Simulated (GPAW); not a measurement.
# How little is enough? Convergence of the optics of MgO (Periclase)

Aim: the k-mesh of the sum at mesh points that the static response and the spectrum of MgO (Periclase) need.

Calculated with GPAW 26.7.0; DFT, PBE, plane-wave PAW (GPAW data sets), scalar-relativistic, RPA, optical limit.

The database entry behind the starting cell differs from later determinations by our own check (about 0.1 % long), so it need not match the best structure at ambient conditions.

### 1. The starting structure

Symmetry: Fm-3m, No. 225, cubic system. The conventional cell has a = 4.217 Å, b = 4.217 Å, c = 4.217 Å, α = 90.00°, β = 90.00°, γ = 90.00°. Nearest to Mg lie 6 O at 2.11 Å. Nearest to O lie 6 Mg at 2.11 Å. Farther neighbours and most contacts between anions are not listed.

### 2. Ground state

The self-consistent density comes first; it also tells whether there is a gap, which decides the occupations and the need for a Drude term.

The input, gs.py:

```python
from ase import Atoms
from ase.dft.bandgap import bandgap
from gpaw import GPAW, PW, FermiDirac

atoms = Atoms(['Mg', 'O'],
              cell=[[0.000000000000, 2.108500000000, 2.108500000000],
                    [2.108500000000, 0.000000000000, 2.108500000000],
                    [2.108500000000, 2.108500000000, 0.000000000000]],
              scaled_positions=[[0.000000000000, 0.000000000000, 0.000000000000],
                                [0.500000000000, 0.500000000000, 0.500000000000]],
              pbc=[True, True, True])
atoms.calc = GPAW(mode=PW(550), xc='PBE', kpts={'size': (10, 10, 10), 'gamma': True},
                  occupations=FermiDirac(0.05), maxiter=150, txt='gs.txt')
print('energy (eV)', atoms.get_potential_energy())
print('Fermi level (eV)', atoms.calc.get_fermi_level())
print('valence electrons', atoms.calc.get_number_of_electrons())
print('gap (eV)', bandgap(atoms.calc, output=None)[0])
print('direct gap (eV)', bandgap(atoms.calc, direct=True, output=None)[0])
atoms.calc.write('gs.gpw')
```

Launch:

```console
$ OMP_NUM_THREADS=1 python gs.py
```

Numbers of over 12 decimals in the logs are rounded to 6 here.

Output:

```text
__  _  _
 | _ |_)|_||  |
 |__||  | ||/\| - 26.7.0

Versions:
  Python: 3.12.14
  ASE:    3.29.0
  Numpy:  2.5.5
  Scipy:  1.18.1
  Libxc:  7.0.0

Input parameters:
  mode=PW(ecut=550.0),
  kpts=MonkhorstPack(size=(10, 10, 10), gamma=True),
  maxiter=150,
  occupations=Occupations(name='fermi-dirac', width=0.05, fixmagmom=False),
  xc=XC(name='PBE')

Diagonalizing LCAO Hamiltonian
Converting LCAO to pw mode

[...]
|          1 |       -34.298 |     2.000 |
|          2 |       -34.298 |     2.000 |
[...]
|         10 |        29.145 |     0.000 |
|         11 |        29.145 |     0.000 |

Gap: 4.715 eV
Transition (v -> c):
  (s=0, k=0, n=7, [0.00, 0.00, 0.00]) -> (s=0, k=0, n=8, [0.00, 0.00, 0.00])
No difference between direct/indirect transitions

--- standard output ---
energy (eV) -12.015066
Fermi level (eV) 5.820911
valence electrons 16.0
gap (eV) 4.715153
direct gap (eV) 4.715153
[key lines of the parts left out:]
Converged in 8 steps
Free energy:     -12.015066
dipole moment: (-6.047628, -6.047628, -6.047628)  # |e|*Ang
```

Elapsed: 10 s, on 1 thread of Arm Neoverse V1, shared host; peak memory 0.13 GiB.

There is a gap, 4.72 eV on this mesh (points off the mesh can give less), so no carriers' term is needed.

### 3. Bands for the response

The response needs many more empty bands than the density does.

The input, nscf.py:

```python
from ase.dft.bandgap import bandgap
from gpaw import GPAW, FermiDirac

calc = GPAW('gs.gpw').fixed_density(kpts={'size': (17, 17, 17), 'gamma': True}, nbands=28, convergence={'bands': 22},
                                    occupations=FermiDirac(0.001), txt='nscf.txt')
print('gap (eV)', bandgap(calc, output=None)[0])
print('direct gap (eV)', bandgap(calc, direct=True, output=None)[0])
print('top band over the Fermi level (eV)', min(calc.get_eigenvalues(kpt=k)[21] for k in range(len(calc.get_ibz_k_points()))) - calc.get_fermi_level())
calc.write('full.gpw', mode='all')
```

Launch:

```console
$ OMP_NUM_THREADS=1 python nscf.py
```

Output:

```text
Diagonalizing LCAO Hamiltonian
Converting LCAO to pw mode
convergence criteria:
- Maximum integral of absolute [eigenst]ate change: 4e-08 eV^2 / valence electron
maximum number of iterations: 150

SCF iterations
|iter     |      energy | eigst |  dens |
|iter:   1||             | +3.06 |       |
|iter:   2||             | +1.22 |       |
|iter:   3||             | -0.43 |       |
|iter:   4||             | -2.56 |       |
|iter:   5||             | -4.05 |       |
|iter:   6||             | -6.14 |       |
|iter:   7||             | -7.38 |       |
|iter:   8||             | -8.10c|       |
SCF steps: 8
  __  _  _
 | _ |_)|_||  |
 |__||  | ||/\| - 26.7.0

Versions:
  Python: 3.12.14
  ASE:    3.29.0
  Numpy:  2.5.5
  Scipy:  1.18.1
  Libxc:  7.0.0

Input parameters:
  mode=PW(ecut=550.0),
  convergence={'bands': 22},
  gpts=array([18, 18, 18]),
  kpts=MonkhorstPack(size=(17, 17, 17), gamma=True),
  maxiter=150,
  nbands=28,
  occupations=Occupations(name='fermi-dirac', width=0.001, fixmagmom=False),
  parallel={},
  xc=XC(name='PBE')

--- standard output ---
gap (eV) 4.715153
direct gap (eV) 4.715153
top band over the Fermi level (eV) 36.542055
```

Run time: 52 s. Hardware: 1 thread; peak memory 0.19 GiB.

### 4. Dielectric function, RPA

Transitions between filled and empty bands, summed over the zone, give the optical response, so mesh, band count and broadening shape it.

The induced potential is part of this response.

The input, df.py:

```python
from gpaw.response.df import DielectricFunction

df = DielectricFunction('full.gpw', frequencies={'type': 'nonlinear', 'domega0': 0.03, 'omega2': 8},
                        ecut=70,
                        eta=0.12,
                        nbands=22,
                        txt='df.txt')
for direction in ['x']:
    df.get_dielectric_function(xc='RPA', direction=direction, filename=f'df_{direction}.csv')
```

Launch:

```console
$ OMP_NUM_THREADS=1 python df.py
```

Output:

```text
Using integrator: PointIntegrator
NonLinearFrequencyDescriptor(from 0.000 to 119.164 eV, 555 points)
Nonperiodic BCs:  [False False False]
Using integrator: PointIntegrator
NonLinearFrequencyDescriptor(from 0.000 to 119.164 eV, 555 points)
Nonperiodic BCs:  [False False False]

Calculating chi0 body with:
    Ground state adapter containing:
    Number of spins: 1
    Number of kpoints: 4913
    Number of irreducible kpoints: 165
    Number of completely occupied states: 8
    Number of partially occupied states: 8

    Linear response parametrization:
    q_c: [0.0, 0.0, 0.0]
[...]
Calculating chi0 optical extensions with:
    Ground state adapter containing:
    Number of spins: 1
    Number of kpoints: 4913
    Number of irreducible kpoints: 165
    Number of completely occupied states: 8
    Number of partially occupied states: 8

    Linear response parametrization:
    Number of frequency points: 555
    Planewave cutoff: 70.0
    Number of bands: 22
    Number of planewaves: 27
    Broadening (eta): 0.12
Integrating chi0 head and wings.

Symmetries of q_c:
    Direct symmetries (Uq -> q): 48
    Indirect symmetries (TUq -> q): 0
In total 48 allowed symmetries.

165 groups of equivalent kpoints. 96.641563% reduction.

Integral kind: spectral function wings
```

Elapsed: 11 s, on 1 thread; peak memory 0.22 GiB.

The Im ε, E ∥ x has structure finer than the step of the table below, so its rows give means over 0.5 eV, whole bins alone (the curve runs from 0 to 14.0 eV). Peaks (eV: height): 8.77: 3.49, 11.18: 4.87.

Values under the direct gap are tails of Lorentzian lines. The Im ε, E ∥ x by photon energy; means over each step:

| photon energy (eV) | Im ε, E ∥ x |
| --- | --- |
| 0.5 | 0.00239 |
| 1.0 | 0.00491 |
| 1.5 | 0.00769 |
| 2.0 | 0.0109 |
| 2.5 | 0.0150 |
| 3.0 | 0.0205 |
| 3.5 | 0.0288 |
| 4.0 | 0.0448 |
| 4.5 | 0.114 |
| 5.0 | 0.464 |
| 5.5 | 0.793 |
| 6.0 | 0.890 |
| 6.5 | 1.05 |
| 7.0 | 1.28 |
| 7.5 | 1.39 |
| 8.0 | 1.82 |
| 8.5 | 2.72 |
| 9.0 | 3.15 |
| 9.5 | 2.92 |
| 10.0 | 2.61 |
| 10.5 | 3.19 |
| 11.0 | 4.29 |
| 11.5 | 3.66 |
| 12.0 | 2.93 |
| 12.5 | 2.35 |
| 13.0 | 2.22 |
| 13.5 | 1.68 |

### 5. K-mesh of the sum at mesh points

A plain sum over mesh points converges slowly, because sharp features of the joint density of states are sampled at few places.

df.py is that of step 4.

Each run of this series follows a band step on its own mesh, and only the first axis is run.

| k-mesh of the sum at mesh points | electronic dielectric constant ε∞, mean over x, y and z (by symmetry where fewer were run) | against the last (%) | curve against the last (%) | time | memory (GiB) |
| --- | --- | --- | --- | --- | --- |
| 7×7×7 | 3.033 | +0.26 | 32.9 | 12 s | 0.21 |
| 8×8×8 | 3.028 | +0.09 | 26.6 | 15 s | 0.21 |
| 10×10×10 | 3.025 | +0.01 | 17.1 | 21 s | 0.21 |
| 12×12×12 | 3.025 | -0.00 | 14.3 | 29 s | 0.21 |
| 14×14×14 | 3.025 | +0.01 | 9.0 | 40 s | 0.22 |
| 17×17×17 | 3.025 | +0.00 | 5.4 | 64 s | 0.22 |
| 19×19×19 | 3.025 | -0.00 | 4.2 | 85 s | 0.22 |
| 23×23×23 | 3.025 | +0.00 | 0.0 | 2.3 min | 0.24 |

The curve's departure is the area between Im ε of a run and of the last, over the area under the last, as far as both reach. Times are for 1 thread of Arm Neoverse V1, shared host, the bands' step included.

The Im ε has structure finer than the step of the table below, so its rows give means over 0.5 eV, whole bins alone (the curve runs from 0 to 14.0 eV). Peaks (eV: height): 7×7×7 5.97: 2.65, 7.79: 2.84, 8.33: 4.15, 9.48: 4.90, 11.03: 6.16, 12.02: 3.50, 12.50: 3.97; 14×14×14 5.97: 1.44, 6.93: 1.61, 8.96: 3.66, 10.17: 3.37, 11.03: 5.02; 23×23×23 8.83: 3.27, 11.18: 4.47.

The runs together. Table of Im ε by photon energy; means over each step:

| photon energy (eV) | 7×7×7 | 14×14×14 | 23×23×23 |
| --- | --- | --- | --- |
| 0.5 | 0.00245 | 0.00239 | 0.00239 |
| 1.0 | 0.00504 | 0.00491 | 0.00491 |
| 1.5 | 0.00792 | 0.00770 | 0.00769 |
| 2.0 | 0.0113 | 0.0109 | 0.0109 |
| 2.5 | 0.0157 | 0.0150 | 0.0150 |
| 3.0 | 0.0219 | 0.0205 | 0.0205 |
| 3.5 | 0.0323 | 0.0288 | 0.0288 |
| 4.0 | 0.0597 | 0.0451 | 0.0448 |
| 4.5 | 0.379 | 0.123 | 0.112 |
| 5.0 | 0.316 | 0.477 | 0.473 |
| 5.5 | 0.296 | 0.704 | 0.761 |
| 6.0 | 1.58 | 0.978 | 0.913 |
| 6.5 | 1.07 | 1.02 | 1.07 |
| 7.0 | 0.655 | 1.25 | 1.23 |
| 7.5 | 1.55 | 1.43 | 1.46 |
| 8.0 | 2.18 | 1.78 | 1.81 |
| 8.5 | 2.90 | 2.67 | 2.69 |
| 9.0 | 2.02 | 3.20 | 3.15 |
| 9.5 | 4.04 | 2.93 | 2.92 |
| 10.0 | 2.62 | 2.86 | 2.71 |
| 10.5 | 2.74 | 2.78 | 3.06 |
| 11.0 | 5.20 | 4.59 | 4.26 |
| 11.5 | 2.16 | 3.61 | 3.77 |
| 12.0 | 2.92 | 2.84 | 2.84 |
| 12.5 | 3.57 | 2.44 | 2.39 |
| 13.0 | 1.99 | 2.17 | 2.21 |
| 13.5 | 1.47 | 1.66 | 1.68 |

Even the cheapest run, 7×7×7, lies within 1 % of the last. The whole curve is within 5 % from 19×19×19 on.

### 6. Summary of results

| Property | Result |
| --- | --- |
| k-mesh of the sum at mesh points | 7×7×7 (3.033, 12 s) |

In words: Settings that hold the static response within 1 %: k-mesh of the sum at mesh points: 7×7×7. The cheapest run is off by 0.3 %. For the whole curve within 5 %: k-mesh of the sum at mesh points: 19×19×19. The other settings weren't varied here. Convergence concerns the numerics only. Excitons and phonon-assisted transitions are missing; PBE gaps are as a rule too small, which pulls the onset down and ε∞ up. The sum runs over mesh points, so small or evenly spaced maxima can still be ripples of the mesh. In this version of GPAW the matrix elements of the optical limit are incomplete, which can lower ε − 1 by up to a tenth where first-row anions or d states rule, and shift it by more in d metals.

[Machine, clock and banner lines and Python warnings are left out of the logs.]

[Logs are printed without paths, hosts, clocks, repeated set-up lines and the standing remarks that a program may print on its own settings, such as how far it seeks lower states.]

[Hosts, paths, dates, database ids (printed as entryN), source tags and the programs' standing remarks are cut or masked in the printed files.]
